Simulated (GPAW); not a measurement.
# Cost against accuracy in the optics of BN

Aim: to see which settings the spectrum of BN depends on, and what each costs. The cell comes from an older database entry, whose edges can differ from later determinations, mostly by under a per cent.

Program: GPAW 26.7.0. Level of theory: DFT, LDA, plane-wave PAW (GPAW data sets), scalar-relativistic, RPA, optical limit. Results are calculated unless marked as measured.

The database entry behind the starting cell differs from later determinations by our own check (about 0.3 % short, minor phase), so it need not match the best structure at ambient conditions.

### 1. The starting structure

Symmetry: P6_3/mmc, No. 194, hexagonal system. Conventional cell: a = 2.498 Å, b = 2.498 Å, c = 6.636 Å, α = 90.00°, β = 90.00°, γ = 120.00°. N has 3 B at 1.44 Å nearest. B has 3 N at 1.44 Å nearest. Farther neighbours and most contacts between anions are not listed.

As a file:

```cif
data_structure
_symmetry_space_group_name_H-M 'P 1'
_symmetry_Int_Tables_number 1
_cell_length_a 2.4982
_cell_length_b 2.4982
_cell_length_c 6.6357
_cell_angle_alpha 90.000
_cell_angle_beta 90.000
_cell_angle_gamma 120.000
_cell_volume 35.87
loop_
_atom_site_label
_atom_site_type_symbol
_atom_site_fract_x
_atom_site_fract_y
_atom_site_fract_z
_atom_site_occupancy
N1 N 0.66667 0.33333 0.25000 1
N2 N 0.33333 0.66667 0.75000 1
B3 B 0.66667 0.33333 0.75000 1
B4 B 0.33333 0.66667 0.25000 1
```

### 2. Bands for the response

At the fixed density, many empty bands are solved on the mesh of the response, since the spectrum sums over them.

This step: DFT, LDA, plane-wave PAW (GPAW data sets), scalar-relativistic, bands at fixed density (GPAW 26.7.0).

File nscf.py:

```python
from ase.dft.bandgap import bandgap
from gpaw import GPAW, FermiDirac

calc = GPAW('gs.gpw').fixed_density(kpts={'size': (15, 15, 5), 'gamma': True}, nbands=43, convergence={'bands': 37},
                                    occupations=FermiDirac(0.001), txt='nscf.txt')
print('gap (eV)', bandgap(calc, output=None)[0])
print('direct gap (eV)', bandgap(calc, direct=True, output=None)[0])
print('top band over the Fermi level (eV)', min(calc.get_eigenvalues(kpt=k)[36] for k in range(len(calc.get_ibz_k_points()))) - calc.get_fermi_level())
calc.write('full.gpw', mode='all')
```

The run is started by

```bash
$ OMP_NUM_THREADS=1 python nscf.py
```

Numbers of over 12 decimals in the logs are rounded to 6 here.

The log of the run:

```text
Diagonalizing LCAO Hamiltonian
Converting LCAO to pw mode
convergence criteria:
- Maximum integral of absolute [eigenst]ate change: 4e-08 eV^2 / valence electron
maximum number of iterations: 150

SCF iterations
|iter     |      energy | eigst |  dens |
|iter:   1||             | +3.58 |       |
|iter:   2||             | +2.30 |       |
|iter:   3||             | +1.30 |       |
[...]
|iter:  12||             | -6.39 |       |
|iter:  13||             | -7.09 |       |
|iter:  14||             | -7.62c|       |
SCF steps: 14
  __  _  _
 | _ |_)|_||  |
 |__||  | ||/\| - 26.7.0

Versions:
  Python: 3.12.14
  ASE:    3.29.0
  Numpy:  2.5.5
  Scipy:  1.18.1
  Libxc:  7.0.0

Input parameters:
  mode=PW(ecut=500.0),
  convergence={'bands': 37},
  gpts=array([14, 14, 35]),
  kpts=MonkhorstPack(size=(15, 15, 5), gamma=True),
  maxiter=150,
  nbands=43,
  occupations=Occupations(name='fermi-dirac', width=0.001, fixmagmom=False),
  parallel={},
  xc=XC(name='LDA')

--- standard output ---
gap (eV) 4.081277
direct gap (eV) 4.503859
top band over the Fermi level (eV) 38.129135
```

Elapsed: 96 s, on 1 thread of Arm Neoverse V2, shared host; peak memory 0.24 GiB.

Read-outs, printed or worked out from the files:

* gap on the k-mesh: 4.081 eV
* direct gap on the mesh: 4.504 eV

### 3. Dielectric function, RPA

Transitions between filled and empty bands, summed over the zone, give the optical response, so mesh, band count and broadening shape it.

The induced potential is part of this response.

This step: DFT, LDA, plane-wave PAW (GPAW data sets), scalar-relativistic, RPA, optical limit (GPAW 26.7.0).

File df.py:

```python
from gpaw.response.df import DielectricFunction

df = DielectricFunction('full.gpw', frequencies={'type': 'nonlinear', 'domega0': 0.03, 'omega2': 8},
                        ecut=50,
                        eta=0.15,
                        nbands=37,
                        txt='df.txt')
for direction in ['x', 'z']:
    df.get_dielectric_function(xc='RPA', direction=direction, filename=f'df_{direction}.csv')
```

The run is started by

```bash
$ OMP_NUM_THREADS=1 python df.py
```

The log of the run:

```text
Using integrator: PointIntegrator
NonLinearFrequencyDescriptor(from 0.000 to 64.819 eV, 497 points)
Nonperiodic BCs:  [False False False]
Using integrator: PointIntegrator
NonLinearFrequencyDescriptor(from 0.000 to 64.819 eV, 497 points)
Nonperiodic BCs:  [False False False]

Calculating chi0 body with:
    Ground state adapter containing:
    Number of spins: 1
    Number of kpoints: 1125
    Number of irreducible kpoints: 119
    Number of completely occupied states: 8
    Number of partially occupied states: 8

    Linear response parametrization:
    q_c: [0.0, 0.0, 0.0]
[...]
Calculating chi0 optical extensions with:
    Ground state adapter containing:
    Number of spins: 1
    Number of kpoints: 1125
    Number of irreducible kpoints: 119
    Number of completely occupied states: 8
    Number of partially occupied states: 8

    Linear response parametrization:
    Number of frequency points: 497
    Planewave cutoff: 50.0
    Number of bands: 37
    Number of planewaves: 37
    Broadening (eta): 0.15
Integrating chi0 head and wings.

Symmetries of q_c:
    Direct symmetries (Uq -> q): 12
    Indirect symmetries (TUq -> q): 0
In total 12 allowed symmetries.

119 groups of equivalent kpoints. 89.422222% reduction.

Integral kind: spectral function wings
```

The job ended after 10 s (1 thread; peak memory 0.23 GiB).

Read-outs, printed or worked out from the files:

* electronic dielectric constant ε∞, mean over x, y and z (by symmetry where fewer were run): 4.072
* main peak of Im epsilon, first axis: 5.745 eV
* centre of weight of the strongest loss peak in the window: 7.944 eV

The Im ε has structure finer than the step of the table below, so its rows give means over 0.5 eV, whole bins alone (the curve runs from 0 to 14.0 eV). Peaks (eV: height): E ∥ x 5.77: 11.1; E ∥ z 4.70: 1.26, 10.03: 6.34.

Values under the direct gap are tails of Lorentzian lines. The Im ε by photon energy; means over each step:

| photon energy (eV) | E ∥ x | E ∥ z |
| --- | --- | --- |
| 0.5 | 0.0120 | 0.00293 |
| 1.0 | 0.0253 | 0.00608 |
| 1.5 | 0.0412 | 0.00976 |
| 2.0 | 0.0625 | 0.0144 |
| 2.5 | 0.0938 | 0.0211 |
| 3.0 | 0.146 | 0.0319 |
| 3.5 | 0.253 | 0.0543 |
| 4.0 | 0.585 | 0.132 |
| 4.5 | 2.91 | 0.783 |
| 5.0 | 6.56 | 1.13 |
| 5.5 | 9.61 | 0.971 |
| 6.0 | 7.75 | 0.790 |
| 6.5 | 4.61 | 0.565 |
| 7.0 | 2.82 | 0.507 |
| 7.5 | 2.12 | 0.418 |
| 8.0 | 1.29 | 0.443 |
| 8.5 | 1.23 | 0.592 |
| 9.0 | 0.882 | 1.46 |
| 9.5 | 0.697 | 3.50 |
| 10.0 | 0.749 | 5.29 |
| 10.5 | 0.699 | 3.15 |
| 11.0 | 0.826 | 2.54 |
| 11.5 | 0.849 | 2.20 |
| 12.0 | 0.857 | 1.50 |
| 12.5 | 1.32 | 1.23 |
| 13.0 | 3.82 | 1.07 |
| 13.5 | 6.13 | 1.25 |

### 4. Scissors of 0.4 eV

The gap is opened by hand; the transitions move up and the static response falls.

df.py: that of step 3 with these lines changed.

```diff
@@ -6,2 +6,3 @@
                         nbands=37,
+                        eshift=0.4,
                         txt='df.txt')
```

The run is started by

```bash
$ OMP_NUM_THREADS=1 python df.py
```

The log of the run:

```text
Using integrator: PointIntegrator
NonLinearFrequencyDescriptor(from 0.000 to 64.819 eV, 497 points)
Nonperiodic BCs:  [False False False]
Using integrator: PointIntegrator
NonLinearFrequencyDescriptor(from 0.000 to 64.819 eV, 497 points)
Nonperiodic BCs:  [False False False]

Calculating chi0 body with:
    Ground state adapter containing:
    Number of spins: 1
    Number of kpoints: 1125
    Number of irreducible kpoints: 119
    Number of completely occupied states: 8
    Number of partially occupied states: 8

    Linear response parametrization:
    q_c: [0.0, 0.0, 0.0]
[...]
Calculating chi0 optical extensions with:
    Ground state adapter containing:
    Number of spins: 1
    Number of kpoints: 1125
    Number of irreducible kpoints: 119
    Number of completely occupied states: 8
    Number of partially occupied states: 8

    Linear response parametrization:
    Number of frequency points: 497
    Planewave cutoff: 50.0
    Number of bands: 37
    Number of planewaves: 37
    Broadening (eta): 0.15
Integrating chi0 head and wings.

Symmetries of q_c:
    Direct symmetries (Uq -> q): 12
    Indirect symmetries (TUq -> q): 0
In total 12 allowed symmetries.

119 groups of equivalent kpoints. 89.422222% reduction.

Integral kind: spectral function wings
```

Run time: 10 s. Hardware: 1 thread; peak memory 0.23 GiB.

Read-outs, printed or worked out from the files:

* electronic dielectric constant ε∞, mean over x, y and z (by symmetry where fewer were run): 3.930
* main peak of Im epsilon, first axis: 6.145 eV
* centre of weight of the strongest loss peak in the window: 8.376 eV

The runs together, line E ∥ x. Table of Im ε, E ∥ x by photon energy; read off at these points:

| photon energy (eV) | base run | scissors of 0.4 eV |
| --- | --- | --- |
| 0.00 | 0 | 0 |
| 0.50 | 0.0120 | 0.00981 |
| 1.00 | 0.0251 | 0.0204 |
| 1.50 | 0.0410 | 0.0329 |
| 2.00 | 0.0621 | 0.0487 |
| 2.50 | 0.0929 | 0.0706 |
| 3.00 | 0.144 | 0.104 |
| 3.50 | 0.246 | 0.161 |
| 4.00 | 0.538 | 0.282 |
| 4.50 | 2.92 | 0.676 |
| 5.00 | 6.72 | 3.93 |
| 5.50 | 10.0 | 7.59 |
| 5.77 | 11.1 | 8.20 |
| 6.00 | 7.27 | 10.7 |
| 6.12 | 5.93 | 11.1 |
| 6.50 | 4.98 | 6.10 |
| 7.00 | 2.83 | 4.26 |
| 7.50 | 2.21 | 2.66 |
| 8.00 | 1.24 | 1.77 |
| 8.50 | 1.20 | 1.28 |
| 9.00 | 0.842 | 1.20 |
| 9.50 | 0.683 | 0.722 |
| 10.00 | 0.771 | 0.752 |
| 10.50 | 0.651 | 0.749 |
| 11.00 | 0.847 | 0.712 |
| 11.50 | 0.903 | 0.812 |
| 12.00 | 0.844 | 0.850 |
| 12.50 | 1.21 | 0.910 |
| 13.00 | 3.88 | 1.48 |
| 13.50 | 5.84 | 4.49 |

ε∞ goes from 4.07 to 3.93, the main peak goes from 5.74 to 6.15 eV and the centre of weight of the strongest loss peak goes from 7.94 to 8.38 eV, at about the same cost with the bands' step included (this step alone took 10 s, against 10 s).

The Im ε, E ∥ x (base run) has its highest peak at 5.77 eV. 

### 5. Scissors of 0.8 eV

df.py: that of step 4 with these lines changed.

```diff
@@ -6,3 +6,3 @@
                         nbands=37,
-                        eshift=0.4,
+                        eshift=0.8,
                         txt='df.txt')
```

The run is started by

```bash
$ OMP_NUM_THREADS=1 python df.py
```

The log of the run:

```text
Using integrator: PointIntegrator
NonLinearFrequencyDescriptor(from 0.000 to 64.819 eV, 497 points)
Nonperiodic BCs:  [False False False]
Using integrator: PointIntegrator
NonLinearFrequencyDescriptor(from 0.000 to 64.819 eV, 497 points)
Nonperiodic BCs:  [False False False]

Calculating chi0 body with:
    Ground state adapter containing:
    Number of spins: 1
    Number of kpoints: 1125
    Number of irreducible kpoints: 119
    Number of completely occupied states: 8
    Number of partially occupied states: 8

    Linear response parametrization:
    q_c: [0.0, 0.0, 0.0]
[...]
Calculating chi0 optical extensions with:
    Ground state adapter containing:
    Number of spins: 1
    Number of kpoints: 1125
    Number of irreducible kpoints: 119
    Number of completely occupied states: 8
    Number of partially occupied states: 8

    Linear response parametrization:
    Number of frequency points: 497
    Planewave cutoff: 50.0
    Number of bands: 37
    Number of planewaves: 37
    Broadening (eta): 0.15
Integrating chi0 head and wings.

Symmetries of q_c:
    Direct symmetries (Uq -> q): 12
    Indirect symmetries (TUq -> q): 0
In total 12 allowed symmetries.

119 groups of equivalent kpoints. 89.422222% reduction.

Integral kind: spectral function wings
```

Wall time 11 s (1 thread); peak memory 0.23 GiB.

Numbers from this step:

| Quantity | Value |
| --- | --- |
| electronic dielectric constant ε∞, mean over x, y and z (by symmetry where fewer were run) | 3.803 |
| main peak of Im epsilon, first axis | 6.538 eV |
| centre of weight of the strongest loss peak in the window | 8.807 eV |

The runs together, line E ∥ x. The Im ε, E ∥ x by photon energy; read off at these points:

| photon energy (eV) | base run | scissors of 0.8 eV |
| --- | --- | --- |
| 0.00 | 0 | 0 |
| 0.50 | 0.0120 | 0.00815 |
| 1.00 | 0.0251 | 0.0169 |
| 1.50 | 0.0410 | 0.0269 |
| 2.00 | 0.0621 | 0.0392 |
| 2.50 | 0.0929 | 0.0555 |
| 3.00 | 0.144 | 0.0787 |
| 3.50 | 0.246 | 0.115 |
| 4.00 | 0.538 | 0.180 |
| 4.50 | 2.92 | 0.326 |
| 5.00 | 6.72 | 0.888 |
| 5.50 | 10.0 | 4.57 |
| 5.77 | 11.1 | 6.41 |
| 6.00 | 7.27 | 7.73 |
| 6.50 | 4.98 | 11.0 |
| 7.00 | 2.83 | 5.38 |
| 7.50 | 2.21 | 3.61 |
| 8.00 | 1.24 | 2.57 |
| 8.50 | 1.20 | 1.45 |
| 9.00 | 0.842 | 1.38 |
| 9.50 | 0.683 | 1.23 |
| 10.00 | 0.771 | 0.652 |
| 10.50 | 0.651 | 0.776 |
| 11.00 | 0.847 | 0.717 |
| 11.50 | 0.903 | 0.797 |
| 12.00 | 0.844 | 0.791 |
| 12.50 | 1.21 | 0.809 |
| 13.00 | 3.88 | 0.926 |
| 13.50 | 5.84 | 1.89 |

ε∞ goes from 4.07 to 3.80, the main peak goes from 5.74 to 6.54 eV and the centre of weight of the strongest loss peak goes from 7.94 to 8.81 eV, at about the same cost with the bands' step included (this step alone took 11 s, against 10 s).

The Im ε, E ∥ x (base run) has its highest peak at 5.77 eV. 

### 6. Scissors of 1.2 eV

A scissors shift moves all empty bands up rigidly, as a cheap stand-in for the quasiparticle correction.

df.py: that of step 5 with these lines changed.

```diff
@@ -6,3 +6,3 @@
                         nbands=37,
-                        eshift=0.8,
+                        eshift=1.2,
                         txt='df.txt')
```

The run is started by

```bash
$ OMP_NUM_THREADS=1 python df.py
```

The log of the run:

```text
Using integrator: PointIntegrator
NonLinearFrequencyDescriptor(from 0.000 to 64.819 eV, 497 points)
Nonperiodic BCs:  [False False False]
Using integrator: PointIntegrator
NonLinearFrequencyDescriptor(from 0.000 to 64.819 eV, 497 points)
Nonperiodic BCs:  [False False False]

Calculating chi0 body with:
    Ground state adapter containing:
    Number of spins: 1
    Number of kpoints: 1125
    Number of irreducible kpoints: 119
    Number of completely occupied states: 8
    Number of partially occupied states: 8

    Linear response parametrization:
    q_c: [0.0, 0.0, 0.0]
[...]
Calculating chi0 optical extensions with:
    Ground state adapter containing:
    Number of spins: 1
    Number of kpoints: 1125
    Number of irreducible kpoints: 119
    Number of completely occupied states: 8
    Number of partially occupied states: 8

    Linear response parametrization:
    Number of frequency points: 497
    Planewave cutoff: 50.0
    Number of bands: 37
    Number of planewaves: 37
    Broadening (eta): 0.15
Integrating chi0 head and wings.

Symmetries of q_c:
    Direct symmetries (Uq -> q): 12
    Indirect symmetries (TUq -> q): 0
In total 12 allowed symmetries.

119 groups of equivalent kpoints. 89.422222% reduction.

Integral kind: spectral function wings
```

Elapsed: 10 s, on 1 thread; peak memory 0.23 GiB.

Numbers from this step:

```
electronic dielectric constant ε∞, mean over x, y and z (by symmetry where fewer were run) : 3.688
main peak of Im epsilon, first axis                                                        : 6.939 eV
centre of weight of the strongest loss peak in the window                                  : 9.235 eV
```

The runs together, line E ∥ x. The Im ε, E ∥ x by photon energy; read off at these points:

| photon energy (eV) | base run | scissors of 1.2 eV |
| --- | --- | --- |
| 0.00 | 0 | 0 |
| 0.50 | 0.0120 | 0.00685 |
| 1.00 | 0.0251 | 0.0141 |
| 1.50 | 0.0410 | 0.0224 |
| 2.00 | 0.0621 | 0.0322 |
| 2.50 | 0.0929 | 0.0447 |
| 3.00 | 0.144 | 0.0617 |
| 3.50 | 0.246 | 0.0867 |
| 4.00 | 0.538 | 0.127 |
| 4.50 | 2.92 | 0.202 |
| 5.00 | 6.72 | 0.381 |
| 5.50 | 10.0 | 1.25 |
| 5.77 | 11.1 | 3.68 |
| 6.00 | 7.27 | 5.08 |
| 6.50 | 4.98 | 7.80 |
| 6.93 | 2.84 | 11.2 |
| 7.00 | 2.83 | 10.9 |
| 7.50 | 2.21 | 5.06 |
| 8.00 | 1.24 | 3.17 |
| 8.50 | 1.20 | 2.63 |
| 9.00 | 0.842 | 1.30 |
| 9.50 | 0.683 | 1.34 |
| 10.00 | 0.771 | 1.19 |
| 10.50 | 0.651 | 0.638 |
| 11.00 | 0.847 | 0.762 |
| 11.50 | 0.903 | 0.687 |
| 12.00 | 0.844 | 0.837 |
| 12.50 | 1.21 | 0.811 |
| 13.00 | 3.88 | 0.812 |
| 13.50 | 5.84 | 0.958 |

ε∞ goes from 4.07 to 3.69, the main peak goes from 5.74 to 6.94 eV and the centre of weight of the strongest loss peak goes from 7.94 to 9.23 eV, at about the same cost with the bands' step included (this step alone took 10 s, against 10 s).

The Im ε, E ∥ x (base run) has its highest peak at 5.77 eV. 

### 7. Scissors of 1.6 eV

df.py: that of step 6 with these lines changed.

```diff
@@ -6,3 +6,3 @@
                         nbands=37,
-                        eshift=1.2,
+                        eshift=1.6,
                         txt='df.txt')
```

The run is started by

```bash
$ OMP_NUM_THREADS=1 python df.py
```

The log of the run:

```text
Using integrator: PointIntegrator
NonLinearFrequencyDescriptor(from 0.000 to 64.819 eV, 497 points)
Nonperiodic BCs:  [False False False]
Using integrator: PointIntegrator
NonLinearFrequencyDescriptor(from 0.000 to 64.819 eV, 497 points)
Nonperiodic BCs:  [False False False]

Calculating chi0 body with:
    Ground state adapter containing:
    Number of spins: 1
    Number of kpoints: 1125
    Number of irreducible kpoints: 119
    Number of completely occupied states: 8
    Number of partially occupied states: 8

    Linear response parametrization:
    q_c: [0.0, 0.0, 0.0]
[...]
Calculating chi0 optical extensions with:
    Ground state adapter containing:
    Number of spins: 1
    Number of kpoints: 1125
    Number of irreducible kpoints: 119
    Number of completely occupied states: 8
    Number of partially occupied states: 8

    Linear response parametrization:
    Number of frequency points: 497
    Planewave cutoff: 50.0
    Number of bands: 37
    Number of planewaves: 37
    Broadening (eta): 0.15
Integrating chi0 head and wings.

Symmetries of q_c:
    Direct symmetries (Uq -> q): 12
    Indirect symmetries (TUq -> q): 0
In total 12 allowed symmetries.

119 groups of equivalent kpoints. 89.422222% reduction.

Integral kind: spectral function wings
```

Elapsed: 10 s, on 1 thread; peak memory 0.23 GiB.

This step gave:

| Item | Value |
| --- | --- |
| electronic dielectric constant ε∞, mean over x, y and z (by symmetry where fewer were run) | 3.585 |
| main peak of Im epsilon, first axis | 7.339 eV |
| centre of weight of the strongest loss peak in the window | 9.661 eV |

[end of part 1 of 2]

[Machine, clock and banner lines and Python warnings are left out of the logs.]

[Logs are printed without paths, hosts, clocks, repeated set-up lines and the standing remarks that a program may print on its own settings, such as how far it seeks lower states.]

[Hosts, paths, dates, database ids (printed as entryN), source tags and the programs' standing remarks are cut or masked in the printed files.]
